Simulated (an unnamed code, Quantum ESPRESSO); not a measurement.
## SiO2 (001), stishovite: a film clamped to its substrate

A thin film takes the in-plane lattice of its substrate and is free along the normal. How do the free axis and the stress follow the misfit? The strained cell has c along the film normal; unstrained it is a = 4.1947 Å, b = 4.1947 Å, c = 2.6787 Å, α = 90.00°, β = 90.00°, γ = 90.00°, with 6 atoms.

Calculated with Quantum ESPRESSO 7.5, PBEsol, GBRV 1.5 ultrasoft potentials, cutoff 680 eV, Fermi–Dirac smearing 0.02 eV, k-mesh 7×7×10, no spin polarisation, no spin-orbit coupling.

Relaxed positions at 0 %:

```csv
atom,x,y,z
Si,0.0000,0.0000,0.0000
Si,0.5000,0.5000,0.5000
O,0.3060,0.3060,0.0000
O,0.1940,0.8060,0.5000
O,0.6940,0.6940,0.0000
O,0.8060,0.1940,0.5000
```

| ε∥ (%) | a (Å) | c (Å) | ε⊥ (%) | σ (GPa, tension positive) |
| --- | --- | --- | --- | --- |
| −3 | 4.0689 | 2.7255 | 1.745 | −18.81 |
| −2 | 4.1109 | 2.7087 | 1.121 | −11.85 |
| −1 | 4.1528 | 2.6932 | 0.539 | −5.58 |
| 0 | 4.1947 | 2.6787 | 0.000 | 0.00 |
| 1 | 4.2367 | 2.6653 | −0.502 | 4.87 |
| 3 | 4.3206 | 2.6410 | −1.410 | 12.53 |

**Question.** A film of this kind shows the reflection with d = c/2 at 2θ = 71.009° (Cu Kα1, λ = 1.5406 Å). What are its in-plane strain and stress?

Least squares with y = y0 + y1 ε + y2 ε² (ε in %) gives ε⊥ = −0.001 + (−0.5250) ε + (0.0186) ε² and σ = 0.00 + (5.224) ε + (−0.348) ε² GPa. The linear terms put the ratio of free to applied strain at −0.525 and the biaxial modulus at 522 GPa.

Bragg's law gives c = 2λ/(2 sin θ) = 2.6527 Å, so ε⊥ = −0.971 %. Solving the quadratic for the root near zero gives ε∥ = 1.99 % and σ = 9.01 GPa. The run was made at +2 % and its stress is 9.03 GPa.

With c as the unique axis, zero normal stress gives ε⊥/ε∥ = −2C13/C33 for relaxed atoms, so 2C13/C33 is about 0.53.

The negative ε² term means that the crystal stiffens in compression and softens in tension.

The same fit over all rows at other levels or in other programs gives the strain ratio = −0.525 with PBEsol (unnamed code) and −0.513 with PBEsol (Quantum ESPRESSO, PseudoDojo).

Measured cost of this study's runs, whether or not they are used above (PBEsol, SiO2, 6 atoms, k-mesh 7×7×10), on shared hosts:

| program | run | cutoff | hardware | runs | wall time |
| --- | --- | --- | --- | --- | --- |
| unnamed code | cell relaxation | 600 eV | 4 threads of Intel Xeon at 2.60GHz (Ice Lake) | 1 | 5.4 s |
| unnamed code | cell relaxation and bands | 600 eV | 4 threads of Intel Xeon at 2.60GHz (Ice Lake) | 7 | 4.1 to 7.8 s each |

[Logs are printed without paths, hosts, clocks, repeated set-up lines and the standing remarks that a program may print on its own settings, such as how far it seeks lower states.]
